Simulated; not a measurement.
Records of electronic-structure calculations.

```cif
data_tac
_symmetry_space_group_name_H-M 'Fm-3m'
_symmetry_Int_Tables_number 225
_cell_length_a 4.4855
_cell_length_b 4.4855
_cell_length_c 4.4855
_cell_angle_alpha 90.000
_cell_angle_beta 90.000
_cell_angle_gamma 90.000
_cell_volume 90.25
loop_
_atom_site_label
_atom_site_type_symbol
_atom_site_symmetry_multiplicity
_atom_site_Wyckoff_symbol
_atom_site_fract_x
_atom_site_fract_y
_atom_site_fract_z
_atom_site_occupancy
Ta1 Ta 4 a 0.00000 0.00000 0.00000 1
C1 C 4 b 0.50000 0.00000 0.00000 1
_calc_subject 'TaC (Fm-3m) at temperature and pressure'
_calc_method 'DFT RPBE, scalar-relativistic, plane waves, PAW'
_calc_program 'unnamed code'
_calc_settings_of_one_run 'cutoff 487.2 eV, 16×16×16 k-mesh, Methfessel-Paxton occupations, smearing width 0.2 eV, highest temperature 1200 K, 4×4×4 q-mesh'
_calc_cost '8 runs, 42 min in all on 4 threads of Arm Neoverse V2, shared host (the runs of this entry)'
_calc_notes 'The database entry behind the starting cell differs from later determinations by our own check (0.1 to 0.3 % short, probably kX units). The program’s warnings: thermal expansion settings.'
_calc_settings_of_these_figures 'RPBE, 487.2 eV, k 16×16×16, q 4×4×4, 2 GPa'
_calc_volume_expansion_coefficient_at_298_k '18.27 1e-6/K'
_calc_c_p_at_298_k '19.03 J/mol-atom/K'
_calc_entropy_at_298_k '21.64 J/mol-atom/K'
_calc_isothermal_bulk_modulus_at_298_k '307.7 GPa'
_calc_grueneisen_parameter_at_298_k '2.047'
_calc_volume_at_298_k '11.38 Å³/atom'
_calc_principal_linear_expansion_coefficients_at_298_k '6.092, 6.092, 6.092 1e-6/K'
```

[Logs are printed without paths, hosts, clocks, repeated set-up lines and the standing remarks that a program may print on its own settings, such as how far it seeks lower states.]

[Hosts, paths, dates, database ids (printed as entryN), source tags and the programs' standing remarks are cut or masked in the printed files.]

[A step with changed settings may run another functional than the one named; its input shows which.]
